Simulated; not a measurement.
# Moving the knobs of a GW run on AgCl (Fm-3m)

A base run on AgCl (Fm-3m), then changed inputs.

Main program and level: unnamed code; G0W0 on PBE, plane waves, PAW.

In doubt: one-shot GW on d or f shells is unsure, so the values of those runs are not to be relied on.

## Step 1: The starting structure

It takes space group Fm-3m (No. 225, cubic). Conventional cell: a = 5.545 Å, b = 5.545 Å, c = 5.545 Å, α = 90.00°, β = 90.00°, γ = 90.00°. Nearest to Ag lie 6 Cl at 2.77 Å. Cl has 6 Ag at 2.77 Å nearest. Farther neighbours and most contacts between anions are not listed.

The cell and positions are those that the Materials Project relaxed with its own functionals (PBE, PBE+U or r2SCAN), kept fixed. The default PAW set here is soft_2. Its files were made with PBE.

## Step 2: The base run: 4×4×4 mesh, 127 empty bands, screening to 120 eV

G0W0 replaces the xc potential by the self-energy, built once from these orbitals. Only a window of levels is corrected, while the sums run over the empty bands that the input names.

input.yaml reads:

```yaml
crystal:
  lattice:
    - [0.0, 2.7726629968, 2.7726629968]
    - [2.7726629968, 0.0, 2.7726629968]
    - [2.7726629968, 2.7726629968, 0.0]
  atoms:
    - { symbol: Ag, position: [0.0, 0.0, 0.0] }
    - { symbol: Cl, position: [0.5, 0.5, 0.5] }
kpoints:
  mp_grid: { grid: [4, 4, 4] }
hamiltonian:
  xc: pbe
scf:
  occupations: { method: fixed }
gw:
  n_empty_bands: 127
  ecut_chi: 120
  qp_bands: [v2, c2]
  qp_kpoints: band_edges
  screening: { model: contour_deformation }
```

Started as:

```sh
> dft run input.yaml --threads 3 --pin off --max-ram 92160MiB --backend cuda --events-out ev --progress --plain --runs-dir out --devices 1 --max-vram 13GiB
```

Numbers of over 12 decimals in the logs are rounded to 6 here.

Output:

```text
GPUs: using 1 of 1 available (devices: 1).
Engine: dft, x86_64-unknown-linux-gnu
Pseudopotentials: kind: paw
Pseudopotential: Ag, paw, valence charge 19, recommended cutoff 420 eV (normal), Ag.paw
Pseudopotential: Cl, paw, valence charge 7, recommended cutoff 420 eV (normal), Cl.paw
Functional definition: PBE
  parameter kappa = 0.804
  parameter beta = 0.066725
  exchange = pbe_x(kappa = kappa, mu = beta*pi^2/3)
  correlation = pbe_c(beta = beta)
device memory: the entry about to start is reckoned to put 0.8 GiB on a device that reports 62.5 GiB free (of which the cap on the GPU budget leaves the run 13.0 GiB)
GPU FFT provider: cuFFT
GPU libraries: cuBLAS 13.8.2, cuFFT 12.4.0, cuSOLVER 12.3.4
Crystal: 2 atoms, lattice volume = 42.631 Å³
Basis set: ecut = 420 eV, 869 PW (Γ)
Bands: 17, of which v1, the nominal top of the filled ones, is band 13 counted from 1 (12 counted from 0)
Symmetry: 48 space group operations
Space group: Fm-3m (ITA 225), of the structure as read, at distance tolerance 3.5e-5 Å
k-points: 8 of 64
Non-local potential: Ag, projectors of the file, l = 0: 3, l = 1: 2, l = 2: 2, l = 3: 1
Non-local potential: Cl, projectors of the file, l = 0: 2, l = 1: 2, l = 2: 2
PAW form: soft (Blöchl's): semilocal exchange-correlation on the pseudo side does not see the compensation charge
PAW one-centre angular grid: Ag, 590 points (default); XC on 64 Gauss nodes
PAW one-centre angular grid: Cl, 110 points (default); XC on 64 Gauss nodes
Initial density: superposition of atomic densities (neutral atoms: chi_scale 0, normalization atom), corrected by the library's trained network
Initial wavefunctions: pseudopotential atomic-orbital guess
GPU buffer pool allocated for 19683 grid points (all kernels)
GPU transforms: local potential and band sums: pruned to the plane-wave sphere, on 25×27×27
Functional: x = pbe(κ = 0.804, μ = 0.219515), c = pbe(β = 0.066725)
SCF iter   1: F=—  HF=-8670.877770 eV  |F-HF|=—  |Δ(HF+E_count)|=         —  Δρ=6.63e-4  dr2=1.93e-4  ethr=1.77e-3  ⟨swp⟩=4.6  Hψ=550  notcnv=0  defer=10
preconditioner: auto → none  [insulator: Δε(μ)=0.906 eV  Ē_g=10.939 eV  n_scr=14 (ndim 8)  ℏωp=24.1 eV  f_vac=0.036  ε∞_Penn≈5.9]
SCF iter   2: F=—  HF=-8670.878522 eV  |F-HF|=—  |Δ(HF+E_count)|=   7.52e-4  Δρ=2.62e-4  dr2=2.23e-5  ethr=7.40e-7  ⟨swp⟩=3.0  Hψ=369  notcnv=0  defer=13
SCF iter   3: F=—  HF=-8670.878527 eV  |F-HF|=—  |Δ(HF+E_count)|=   5.99e-6  Δρ=1.39e-4  dr2=3.03e-6  ethr=8.59e-8  ⟨swp⟩=2.0  Hψ=200  notcnv=0  defer=5
SCF iter   4: F=—  HF=-8670.878538 eV  |F-HF|=—  |Δ(HF+E_count)|=   1.07e-5  Δρ=9.33e-5  dr2=3.22e-6  ethr=1.17e-8  ⟨swp⟩=2.0  Hψ=240  notcnv=0  defer=13
[...]
E_nonlocal   = 112.654967
  E_hartree    = 1408.949931
  E_xc         = -290.102473
  E_vxc        = -354.338026  (∫ρ·V_xc dr)
  E_paw        = -4564.878434  (= ΣΔE_a)
  E_vpaw       = -413.835762  (= ΣTr[D̂ρ^β])
  E_aug_tail   = 0.000408  (compensation charges beyond the density's cutoff)
  E_ewald      = -2817.000242
  E_smearing   = -0.000000  (= −TS)
  E_closure    = -0.000000  (closes the sum)
  Σ components = -8670.878537   (vs F -8670.878537, Δ=0.00e0)
--- Band table (eV; the first three rows and the last of 8) ---
  k-point 0: bands = [... 9 lower, 5.7119, 5.8030, 5.8030, 5.8030, 9.0275, 18.8136, 18.8136, 18.8136]
  k-point 1: bands = [... 9 lower, 5.8506, 6.1103, 7.3183, 7.3183, 11.0574, 15.8995, 17.2364, 17.2364]
  k-point 2: bands = [... 9 lower, 6.0373, 6.3520, 8.1197, 8.1197, 12.3499, 14.6603, 15.7245, 15.7245]
  k-point 7: bands = [... 9 lower, 6.1246, 6.1561, 6.1567, 6.9376, 12.3096, 15.9826, 15.9826, 16.1006]
--- G₀W₀: contour deformation, 7 samples at zero and on the imaginary axis and 3 off it, 64 q-points, 127 empty bands' worth ---
  eigenvalues of the whole cell's RPA ε∞ on this k-mesh (on a slab, of 1 + 4πα/V) = 5.2751, 5.2751, 5.2751; static W/v taken at q = 0 is 0.189571
  bands read: the sum over 140 bands ends inside a degenerate multiplet in 2 slots, whose members it reads at an even weight; the widest, k=0: bands 140 to 142 (counted from 1) at 1/3 each
  gw.qp_kpoints: band_edges: 6 of 8 stored k-points solved, in 1 pass; an edge of the gap read off the rows below is read off those points alone
    valence top: of the k-points left out ik 7 came nearest to being solved in a further pass, in band 13 (counted from 1, as in the quasiparticle table): it holds the edge there only if its correction is more favourable than any solved in that band by at least 1.174 eV; those differ by 0.248 eV
    conduction bottom: of the k-points left out ik 3 came nearest to being solved in a further pass, in band 14 (counted from 1, as in the quasiparticle table): it holds the edge there only if its correction is more favourable than any solved in that band by at least 2.429 eV; those differ by 0.347 eV
    ik  band        ε_KS         Σx   Σc(E_QP)       V_xc       Z   E_QP_lin       E_QP  E_QP is
     0    12      5.8030   -21.0167     3.3057   -16.8659  0.7370     4.9398     4.9579  root
     0    13      5.8030   -21.0167     3.3057   -16.8659  0.7370     4.9398     4.9579  root
     0    14      9.0275    -8.1385    -4.0282   -12.4492  0.8077     9.3108     9.3100  root
     0    15     18.8136    -7.9379    -4.7963   -13.3420  0.7749    19.4314    19.4214  root
     1    12      7.3183   -29.0390     4.0975   -24.0374  0.7509     6.3973     6.4143  root
     1    13      7.3183   -29.0390     4.0975   -24.0374  0.7509     6.3973     6.4143  root
     1    14     11.0574    -9.1844    -4.0800   -13.6427  0.7955    11.4375    11.4357  root
     1    15     15.8995    -6.9361    -4.7407   -12.1010  0.7804    16.3258    16.3238  root
[...]
6    12      6.1564   -35.4850     5.6335   -28.7073  0.7334     4.9767     5.0122  root
     6    13      6.2424   -35.5818     5.7322   -28.7569  0.7255     5.1129     5.1497  root
     6    14     10.4909    -7.5875    -4.4167   -12.4764  0.8058    10.9657    10.9631  root
     6    15     16.0808    -8.9904    -4.0113   -13.3971  0.7949    16.4788    16.4763  root
[key lines of the parts left out:]
SCF converged after 6 iterations
Free energy (F): -8670.878537 eV
Fermi energy:    8.119699 eV
```

Elapsed: 12 s, on 1 × NVIDIA H100 80GB HBM3 (shared by 6 runs) with 3 threads of AMD EPYC 7R13 (Zen 3), shared host; peak memory 1 GiB; 10 s of CPU time.

In the SCF lines HF is the Harris–Foulkes energy and dr2 the Hartree energy of the density residual, in eV; the loop may stop once dr2 is under the threshold and the program's other checks hold. Hψ counts applications of the Hamiltonian.

This step gave:

```
bands summed                                 : 140
RPA ε∞ on this mesh (eigenvalues)            : 5.275, 5.275, 5.275
plane waves in the screening matrix          : 137
q-points in the mesh                         : 64
G0W0 gap on the mesh                         : 2.044 eV
k of the valence top                         : 0, 0, -0.5
k of the conduction bottom                   : 0, 0, 0
starting gap on the mesh                     : 0.9078 eV
Z at the valence top                         : 0.7592
Z at the conduction bottom                   : 0.8077
least direct G0W0 gap on the computed points : 4.352 eV
```

The gap on the mesh goes from 0.91 eV to 2.04 eV, a correction of +1.14 eV. Between the two edge states, bare exchange in place of the xc potential would open the gap by 9.17 eV, and correlation takes back 8.04 eV.

## Step 3: Variant: low screening cutoff

input.yaml: that of step 2 with these lines changed.

```diff
@@ -16,3 +16,3 @@
   n_empty_bands: 127
-  ecut_chi: 120
+  ecut_chi: 40
   qp_bands: [v2, c2]
```

Output:

```text
GPUs: using 1 of 1 available (devices: 1).
[...]
GPU FFT provider: cuFFT
GPU libraries: cuBLAS 13.8.2, cuFFT 12.4.0, cuSOLVER 12.3.4
Crystal: 2 atoms, lattice volume = 42.631 Å³
Basis set: ecut = 420 eV, 869 PW (Γ)
Bands: 17, of which v1, the nominal top of the filled ones, is band 13 counted from 1 (12 counted from 0)
[... 1 set-up line as in the run before ...]
[...]
k-points: 8 of 64
[...]
GPU buffer pool allocated for 19683 grid points (all kernels)
[...]
SCF iter   1: F=—  HF=-8670.877770 eV  |F-HF|=—  |Δ(HF+E_count)|=         —  Δρ=6.63e-4  dr2=1.93e-4  ethr=1.77e-3  ⟨swp⟩=4.6  Hψ=550  notcnv=0  defer=10
[...]
SCF iter   6: F=-8670.878537 eV  HF=-8670.878537 eV  |F-HF|=9.20e-10  |Δ(HF+E_count)|=   7.40e-8  Δρ=3.45e-6  dr2=3.77e-9  ethr=3.85e-10  ⟨swp⟩=5.8  Hψ=507  notcnv=0
SCF 1 converged in 6 iterations: F = -8670.878537 eV  dr2 = 3.77e-9
[...]
NSCF: frozen V_eff on 8 k-points
[...]
G₀W₀ screening: q 1/8
[... further progress lines ...]
[...]
SCF converged after 6 iterations
Free energy (F): -8670.878537 eV
[...]
Internal energy: -8670.878537 eV  (E = F + TS)
E sigma→0 (E₀):  -8670.878537 eV
Fermi energy:    8.119699 eV
[...]
--- Band table (eV; the first three rows and the last of 8) ---
  k-point 0: bands = [... 9 lower, 5.7119, 5.8030, 5.8030, 5.8030, 9.0275, 18.8136, 18.8136, 18.8136]
  k-point 1: bands = [... 9 lower, 5.8506, 6.1103, 7.3183, 7.3183, 11.0574, 15.8995, 17.2364, 17.2364]
  k-point 2: bands = [... 9 lower, 6.0373, 6.3520, 8.1197, 8.1197, 12.3499, 14.6603, 15.7245, 15.7245]
  k-point 7: bands = [... 9 lower, 6.1246, 6.1561, 6.1567, 6.9376, 12.3096, 15.9826, 15.9826, 16.1006]
[...]
0    12      5.8030   -21.0167     3.6235   -16.8659  0.7484     5.2689     5.2757  root
     0    13      5.8030   -21.0167     3.6235   -16.8659  0.7484     5.2689     5.2757  root
     0    14      9.0275    -8.1385    -3.9747   -12.4492  0.8144     9.3648     9.3636  root
     0    15     18.8136    -7.9379    -4.7517   -13.3420  0.7775    19.4787    19.4661  root
     1    12      7.3183   -29.0390     4.2047   -24.0374  0.7631     6.5085     6.5214  root
     1    13      7.3183   -29.0390     4.2047   -24.0374  0.7631     6.5085     6.5214  root
     1    14     11.0574    -9.1844    -3.9441   -13.6427  0.8026    11.5751    11.5716  root
     1    15     15.8995    -6.9361    -4.6638   -12.1010  0.7840    16.4035    16.4006  root
[...]
6    12      6.1564   -35.4850     5.5416   -28.7073  0.7449     4.8789     4.9203  root
     6    13      6.2424   -35.5818     5.6253   -28.7569  0.7372     4.9980     5.0428  root
     6    14     10.4909    -7.5875    -4.2752   -12.4764  0.8106    11.1092    11.1047  root
     6    15     16.0808    -8.9904    -4.0620   -13.3971  0.7959    16.4272    16.4255  root
```

The job ended after 8.2 s (1 × NVIDIA H100 80GB HBM3 (shared by 6 runs) with 3 threads; peak memory 1 GiB; 9.5 s of CPU time).

Against the base:

```
              setting  base  variant
screening cutoff (eV)   120       40
```

```
                                    quantity  variant   base
                    starting gap on the mesh    0.908  0.908
                        G0W0 gap on the mesh    2.005  2.044
least direct G0W0 gap on the computed points    4.088  4.352
                        Z at the valence top    0.772  0.759
                  Z at the conduction bottom    0.814  0.808
```

## Step 4: Variant: other PAW set

input.yaml: that of step 3 with these lines changed.

```diff
@@ -12,2 +12,3 @@
   xc: pbe
+  pseudopotentials: { kind: paw, source: jth }
 scf:
@@ -15,4 +16,4 @@
 gw:
-  n_empty_bands: 127
-  ecut_chi: 40
+  n_empty_bands: 96
+  ecut_chi: 100
   qp_bands: [v2, c2]
```

Output:

```text
Warning: <dir> the checks of this Ag dataset prove no rule for summing its radial tables, as where they were carried onto another mesh than they were made on, and Gregory's rule is taken, under which a leading mesh point left out moves its sums only by what lay on the interval it spanned. That does not make them correct, and they differ from Quantum ESPRESSO's on this file; a re-export a fraction of a mesh step off can move them. hamiltonian.pseudopotentials.radial_quadrature: simpson_from_first_knot sums it by `pw.x`'s rule; on a PAW file no value gives `pw.x`'s numbers. What more to know: hamiltonian.pseudopotentials.radial_quadrature, in the input reference
Warning: <dir> the checks of this Cl dataset prove no rule for summing its radial tables, as where they were carried onto another mesh than they were made on, and Gregory's rule is taken, under which a leading mesh point left out moves its sums only by what lay on the interval it spanned. That does not make them correct, and they differ from Quantum ESPRESSO's on this file; a re-export a fraction of a mesh step off can move them. hamiltonian.pseudopotentials.radial_quadrature: simpson_from_first_knot sums it by `pw.x`'s rule; on a PAW file no value gives `pw.x`'s numbers. What more to know: hamiltonian.pseudopotentials.radial_quadrature, in the input reference
[...]
G₀W₀ screening: q 1/8
[... further progress lines ...]
[...]
SCF converged after 8 iterations
Free energy (F): -5914.978806 eV
[...]
Internal energy: -5914.978806 eV  (E = F + TS)
E sigma→0 (E₀):  -5914.978806 eV
Fermi energy:    6.592760 eV
[...]
--- Band table (eV; the first three rows and the last of 8) ---
  k-point 0: bands = [... 5 lower, 4.1852, 4.2804, 4.2804, 4.2804, 7.4937, 17.2883, 17.2883, 17.2883]
  k-point 1: bands = [... 5 lower, 4.3231, 4.5830, 5.7930, 5.7930, 9.5246, 14.3806, 15.7131, 15.7131]
  k-point 2: bands = [... 5 lower, 4.5097, 4.8242, 6.5928, 6.5928, 10.8248, 13.1255, 14.2038, 14.2038]
  k-point 7: bands = [... 5 lower, 4.5973, 4.6289, 4.6290, 5.4106, 10.7770, 14.4650, 14.4650, 14.5689]
[...]
0     8      4.2804   -21.0067     3.2418   -16.8582  0.7342     3.3526     3.3737  root
     0     9      4.2804   -21.0067     3.2418   -16.8582  0.7342     3.3526     3.3737  root
     0    10      7.4937    -8.1371    -3.9085   -12.4429  0.8071     7.8926     7.8911  root
     0    11     17.2883    -7.8823    -4.7130   -13.2821  0.7699    17.9842    17.9750  root
     1     8      5.7930   -29.0406     4.1278   -24.0361  0.7505     4.9002     4.9164  root
     1     9      5.7930   -29.0406     4.1278   -24.0361  0.7505     4.9002     4.9164  root
     1    10      9.5246    -9.1873    -4.0117   -13.6358  0.7942     9.9640     9.9615  root
     1    11     14.3806    -6.9442    -4.6689   -12.1082  0.7783    14.8800    14.8758  root
[...]
6     8      4.6286   -35.4888     5.7600   -28.7028  0.7353     3.5737     3.6026  root
     6     9      4.7151   -35.5868     5.8537   -28.7556  0.7269     3.7079     3.7377  root
     6    10      8.9582    -7.6051    -4.2183   -12.4709  0.8058     9.6108     9.6058  root
     6    11     14.5530    -8.9634    -3.9332   -13.3641  0.7931    15.0239    15.0205  root
```

It took 11 s on 1 × NVIDIA H100 80GB HBM3 (shared by 6 runs) with 3 threads; peak memory 1.1 GiB; 10 s of CPU time.

The G0W0 gap on the mesh is 2.123 eV.

Against the base:

```
              setting         base  variant
                files  default PAW  JTH PAW
          empty bands          127       96
screening cutoff (eV)          120      100
```

```
                                    quantity  variant   base
                    starting gap on the mesh    0.901  0.908
                        G0W0 gap on the mesh    2.123  2.044
least direct G0W0 gap on the computed points    4.517  4.352
                        Z at the valence top    0.759  0.759
                  Z at the conduction bottom    0.807  0.808
```

## Step 5: Results

| Quantity | Value |
| --- | --- |
| base | 2.04 eV, 12 s |
| low screening cutoff | 2.00 eV, 8.2 s |
| other PAW set | 2.12 eV, 11 s |

What this shows: Low screening cutoff: the gap moves by −0.04 eV; such settings are too crude to quote. Other PAW set: the gap moves by +0.08 eV (the plane-wave cutoff goes from 420 to 1380 eV). The variant differs from the base in files, empty bands and screening cutoff together, so the change can't be laid to one of them. All runs here use a coarse mesh and modest cutoffs; they test settings and are not final values. The 4×4×4 mesh is coarse for this cell (its supercell is 16 Å along the shortest edge). The RPA ε∞ on it, from the PBE start, is 5.28; such meshes misread the long-range screening, most where the gap is narrow. A d shell, filled or nearly so, lies near the gap. One-shot GW converges very slowly in bands there, not always from below, and on a semilocal start the gap tends to come out low; starts rich in exact exchange can overshoot instead. The many-body steps are scalar-relativistic: spin-orbit coupling is not in them.

[Paths, hosts, dates, memory and timing lines, banners, echoed tables and standing remarks are left out of the program output.]

[Logs are printed without paths, hosts, clocks, repeated set-up lines and the standing remarks that a program may print on its own settings, such as how far it seeks lower states.]

[Runs of the session that timed out or met a known fault of the program may be left out.]

[Cells called generated may have been cut or substituted from an entry of the Crystallography Open Database or the Materials Project.]

[Hosts, paths, dates, database ids (printed as entryN), source tags and the programs' standing remarks are cut or masked in the printed files.]
